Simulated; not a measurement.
# The g tensor of Ba3Mn2O8, calculated

What g values does Ba3Mn2O8 have, along which axes, and how far do they hang on the level of theory? Measured values stand at the end.

Program: an electronic-structure code. Level of theory: DFT, PBE+U, plane-wave PAW, PAW set soft_2, collinear spin, scalar-relativistic. Results are calculated unless marked as measured.

Report form: the programs' logs are mostly left out.

### Step 1. The structure

The structure is trigonal, space group R-3m (No. 166). The conventional cell has a = 5.711 Å, b = 5.711 Å, c = 21.444 Å, α = 90.00°, β = 90.00°, γ = 120.00°. Ba has 10 O at 2.62 to 2.91 Å nearest. Ba has 12 O at 2.76 to 3.30 Å nearest. Nearest to Mn lie 4 O at 1.67 to 1.71 Å. Nearest to O lie 1 Mn at 1.67 Å and 4 Ba at 2.62 to 3.30 Å. Nearest to O lie 1 Mn at 1.71 Å and 4 Ba at 2.76 to 2.91 Å. Farther neighbours and most contacts between anions are not listed.

Structure file:

```cif
data_structure
_symmetry_space_group_name_H-M 'R-3m:H'
_symmetry_Int_Tables_number 166
_cell_length_a 5.7107
_cell_length_b 5.7107
_cell_length_c 21.4438
_cell_angle_alpha 90.000
_cell_angle_beta 90.000
_cell_angle_gamma 120.000
_cell_volume 605.64
loop_
_atom_site_label
_atom_site_type_symbol
_atom_site_symmetry_multiplicity
_atom_site_Wyckoff_symbol
_atom_site_fract_x
_atom_site_fract_y
_atom_site_fract_z
_atom_site_occupancy
Ba1 Ba 6 c 0.00000 0.00000 0.79308 1
Ba2 Ba 3 a 0.00000 0.00000 0.00000 1
Mn1 Mn 6 c 0.66667 0.33333 0.92625 1
O1 O 6 c 0.00000 0.00000 0.67086 1
O2 O 18 h 0.50492 0.49508 0.76795 1
```

The structure is an entry of the Crystallography Open Database.

The 2 Mn moments of the cell that is run start parallel. In a paramagnet exchange averages the ions' tensors into one line, which the cell's tensor stands for; it tells nothing where the spins pair up instead.

### Step 2. Ground state and spin-orbit pass

One collinear run gives the spin density, also at the nuclei; a second pass then couples the two spin channels by spin-orbit coupling for several directions of the moment, which gives orbital moments and direction energies. U = 4 eV on Mn is meant to offset the tendency of semilocal functionals to spread the spin.

Contents of input.yaml:

```yaml
crystal:
  lattice:
    - [2.855364, 1.648545174, 7.1479433333]
    - [-2.855364, 1.648545174, 7.1479433333]
    - [0.0, -3.2970903481, 7.1479433333]
  atoms:
    - { symbol: Ba, position: [0.79308, 0.79308, 0.79308] }
    - { symbol: Ba, position: [0.20692, 0.20692, 0.20692] }
    - { symbol: Ba, position: [0.0, 0.0, 0.0] }
    - { symbol: Mn, position: [0.59292, 0.59292, 0.59292], spin: 2.0 }
    - { symbol: Mn, position: [0.40708, 0.40708, 0.40708], spin: 2.0 }
    - { symbol: O, position: [0.67086, 0.67086, 0.67086] }
    - { symbol: O, position: [0.32914, 0.32914, 0.32914] }
    - { symbol: O, position: [0.27287, 0.75812, 0.27287] }
    - { symbol: O, position: [0.27287, 0.27287, 0.75812] }
    - { symbol: O, position: [0.75812, 0.27287, 0.27287] }
    - { symbol: O, position: [0.72713, 0.24188, 0.72713] }
    - { symbol: O, position: [0.24188, 0.72713, 0.72713] }
    - { symbol: O, position: [0.72713, 0.72713, 0.24188] }
magnetization:
  spin_polarized: true
kpoints:
  mp_grid: { grid: [3, 3, 3] }
scf:
  lower_state_search: "off"
  occupations: { method: fermi_dirac, width: 0.01 }
hamiltonian:
  xc: pbe
  hubbard: [{ species: Mn, l: d, u_eff: 4 }]
output:
  efg:
    contact_densities: true
    quadrupole_moments_barn: { Ba: 0.236, Mn: 0.33, O: -0.02558 }
  forces: true
  eigenstates:
    nscf_kmesh: { grid: [3, 3, 3] }
    top_band: c94
    magnetocrystalline_anisotropy:
      directions: [[1, 0, 0], [0, 1, 0], [0, 0, 1], [1, 1, 0], [1, 0, 1], [0, 1, 1]]
# [... lines on directions and stored grids left out ...]
```

Run with:

```
> dft run input.yaml --threads 4 --pin off --max-ram 8192MiB --backend cpu --events-out ev --progress --plain --runs-dir out
```

Wall time 69 s (4 threads of Arm Neoverse V2, shared host); peak memory 1 GiB; 4.4 min of CPU time.

The cell carries 4.00 μB, S = 1 on each ion. Mn (atom 5) has 4 O at 1.67 to 1.71 Å round it and 1.56 μB in its sphere.

Energies and orbital moments by direction:

```csv
direction,energy (meV),orbital moment (μB),on atom 5 (μB)
[1 0 0],0.0000,-0.0445,-0.0253
[0 1 0],0.0000,-0.0445,-0.0253
[0 0 1],0.1035,-0.0411,-0.0258
[1 1 0],0.0000,-0.0445,-0.0253
[1 0 1],0.0517,-0.0428,-0.0255
[0 1 1],0.0517,-0.0428,-0.0255
```

With g(n) = 2.0023 + L(n)/S, L and S summed over the cell's ions (S = 2), fitted to a symmetric tensor and averaged over the point group, the principal values are:

```
     g  axis x  axis y  axis z
1.9801    0.00    1.00    0.00
1.9801    1.00    0.00    0.00
1.9818    0.00    0.00    1.00
```

One ion alone (atom 5, its own sphere) gives 1.977 (mean; the three values lie within 0.002). The cell's tensor adds the ligands' share.

The direction energies per ion, fitted to a tensor and divided by S(S − 1/2), give D = +0.835 cm⁻¹ (+25 GHz).

Isotropic hyperfine couplings from the spin density at the nuclei:

```csv
atom,nucleus,atoms with this value,A_iso (MHz)
4,⁵⁵Mn,2,-110.9
3,¹³⁷Ba,1,32.5
1,¹³⁷Ba,2,13.1
8,¹⁷O,6,-1.5
6,¹⁷O,2,-0.4
```

The ion's own value rests on core polarisation and comes out too small in this program at this level.

### Step 3. Cost against result

No level is known beforehand to be right for these quantities, so the functional, U, numerical settings, the datasets and the positions are varied. All functionals run on PAW datasets made for PBE.

Times are on 4 threads of Arm Neoverse V2, shared host.

| run | mesh | time | moment (μB) | g₁ | g₂ | g₃ | D (MHz) | A_iso ⁵⁵Mn (MHz) | A_iso ¹³⁷Ba (MHz) |
| --- | --- | --- | --- | --- | --- | --- | --- | --- | --- |
| PBE+U Mn 4 eV | 3×3×3 | 69 s | 2.00 | 1.9801 | 1.9801 | 1.9818 | 25020 | -110.9 | 32.5 |
| PBE | 3×3×3 | 66 s | 2.00 | 1.9751 | 1.9751 | 1.9757 | 26589 | -106.5 | 42.8 |
| LDA | 3×3×3 | 22 s | 2.00 | 1.9685 | 1.9686 | 1.9688 | 33623 | -108.1 | 48.1 |
| PBE+U Mn 2 eV | 3×3×3 | 67 s | 2.00 | 1.9774 | 1.9774 | 1.9785 | 23218 | -108.4 | 38.0 |
| PBE+U Mn 6 eV | 3×3×3 | 67 s | 2.00 | 1.9822 | 1.9822 | 1.9850 | 34040 | -114.2 | 24.8 |
| r2SCAN | 3×3×3 | 44 s | 2.00 | 1.9831 | 1.9831 | 1.9842 | 15202 | -82.7 | 34.7 |
| PBE+U Mn 4 eV, relaxed positions | 3×3×3 | 68 s | 2.00 | 1.9800 | 1.9800 | 1.9819 | 24675 | -111.0 | 30.8 |
| PBE+U Mn 4 eV, coarser mesh | 2×2×2 | 64 s | 2.00 | 1.9797 | 1.9797 | 1.9815 | 26899 | -108.7 | 28.2 |
| PBE+U Mn 4 eV, finer mesh | 5×5×5 | 97 s | 2.00 | 1.9800 | 1.9800 | 1.9818 | 24913 | -110.8 | 32.6 |
| PBE+U Mn 4 eV, 50 % more empty bands | 3×3×3 | 72 s | 2.00 | 1.9799 | 1.9799 | 1.9816 | 24922 | -110.9 | 32.5 |
| PBE+U Mn 4 eV, cutoff 750 eV | 3×3×3 | 84 s | 2.00 | 1.9800 | 1.9801 | 1.9818 | 25018 | -110.9 | 32.5 |
| PBE+U Mn 4 eV, cutoff 350 eV | 3×3×3 | 66 s | 2.00 | 1.9801 | 1.9801 | 1.9818 | 24871 | -110.7 | 32.4 |
| PBE+U Mn 4 eV, smearing 0.05 eV | 3×3×3 | 68 s | 2.00 | 1.9801 | 1.9801 | 1.9818 | 25020 | -110.9 | 32.5 |
| PBEsol+U Mn 4 eV | 3×3×3 | 68 s | 2.00 | 1.9781 | 1.9781 | 1.9798 | 26513 | -119.0 | 34.8 |
| PBE+U Mn 4 eV, JTH datasets | 3×3×3 | 66 s | 2.00 | 1.9783 | 1.9783 | 1.9792 | 25332 | -107.9 | 33.5 |
| HSE06 | 2×2×2 | 48 s | 2.00 | - | - | - | - | -128.1 | 27.8 |

### Step 4. A run with a fault

One setting is now spoilt on purpose, to see whether the program objects and how far the results move.

Changes to input.yaml since step 2:

```diff
@@ -25,3 +25,3 @@
   lower_state_search: "off"
-  occupations: { method: fermi_dirac, width: 0.01 }
+  occupations: { method: fermi_dirac, width: 0.4 }
 hamiltonian:
@@ -39,2 +39 @@
       directions: [[1, 0, 0], [0, 1, 0], [0, 0, 1], [1, 1, 0], [1, 0, 1], [0, 1, 1]]
-# [... lines on directions and stored grids left out ...]
```

The job ended after 71 s (4 threads; peak memory 1 GiB).

The run ends with a warning (gradients without spin orbit), and it is unsound (the smearing spills electrons over the gap and shrinks the moment): g averages 1.9816 against 1.9806 and A_iso on Mn (atom 5) is -113.7 MHz against -110.9. The fix: use a width of about 0.01 eV.

### Step 5. Against experiment

```
                      quantity  measured             calculated            run                      agreement
mean of the principal g values  1.98 [1]  1.981 (1.981 relaxed)  PBE+U Mn 4 eV  97 % of the shift from 2.0023
```

[1] X-band ESR; “Singlet Ground State and Magnetization Plateaus in Ba3Mn2O8” (2001; arxiv:cond-mat/0102026). In a concentrated magnet the measured line also shifts with demagnetisation and short-range order, most at low temperature and high field.

### Step 6. Results

| Quantity | Value |
| --- | --- |
| spin | S = 1 on Mn (as for Mn⁵⁺ d²), 4 O at 1.67 to 1.71 Å |
| g | ⊥ 1.9801, ∥ 1.9818 |
| D | +0.835 cm⁻¹ (+25 GHz) |
| A_iso on Mn, atom 4 | -110.9 MHz (⁵⁵Mn) |
| A_iso on Ba, atom 3 | 32.5 MHz (¹³⁷Ba), unsettled: 24.8 to 48.1 over the runs |
| A_iso on Ba, atom 1 | 13.1 MHz (¹³⁷Ba), unsettled: 4.0 to 25.9 over the runs |
| A_iso on O, atom 8 | -1.5 MHz (¹⁷O), unsettled: -5.7 to 0.0 over the runs |

**Reading.** As a paramagnet of local spins, Ba3Mn2O8 has S = 1 on each ion and g = ⊥ 1.9801, ∥ 1.9818, with D = +0.835 cm⁻¹ (+25 GHz) (PBE+U Mn 4 eV); the run puts the contact coupling on Mn at -111 MHz. Against experiment the mean of the principal g values is off by +0.001. The shift is negative: in a shell less than half full the orbital moment opposes the spin. D > 0: the spin prefers the plane across the main axis. The mean g shift is -0.027 at U = 0 eV, -0.025 at U = 2 eV, -0.022 at U = 4 eV and -0.019 at U = 6 eV. The changes tried in mesh, the number of bands, cutoff and smearing move g by 0.0004 at most. Over the levels the principal g values move by up to 0.0162. Other datasets (JTH, at their own cutoff of 1380 eV) move it by 0.0026. The hybrid run has a coarser mesh, so its couplings may mix the effects of exchange and sampling. Over the levels whose D holds up it spans +0.507 cm⁻¹ (+15.2 GHz) to +1.14 cm⁻¹ (+34 GHz). Relaxing the positions moves the mean g by +0.0000 and D from 25020 to 24675 MHz. Orbital moments are counted in the atomic spheres alone. The contact coupling of a d ion comes from core polarisation, which the runs underestimate, at times by more than half, by the functional and perhaps by the program's treatment of the core; the orbital part of the hyperfine coupling isn't included. Contact couplings are scalar-relativistic, without spin-orbit terms, which matters on the heavy nuclei. The parallel pattern is a device, not a claim about the crystal's order. In it the couplings also hold the fields sent by neighbouring ions, which cancel in part in other patterns, so they aren't those of a dilute ion. In a concentrated magnet the direction energies also hold anisotropic exchange, and the dipolar anisotropy, which can be as large as this, is left out, so the crystal's easy axis can differ.

Not shown: 1 run that was refused and 1 run that ended in an error.

[Logs are printed without paths, hosts, clocks, repeated set-up lines and the standing remarks that a program may print on its own settings, such as how far it seeks lower states.]

[Hosts, paths, dates, database ids (printed as entryN), source tags and the programs' standing remarks are cut or masked in the printed files.]

[A later check with an all-electron program, on Mn²⁺ in one crystal, gave about the same coupling, so for Mn the shortfall against experiment is probably not the program's treatment of the core; other ions were not checked so.]
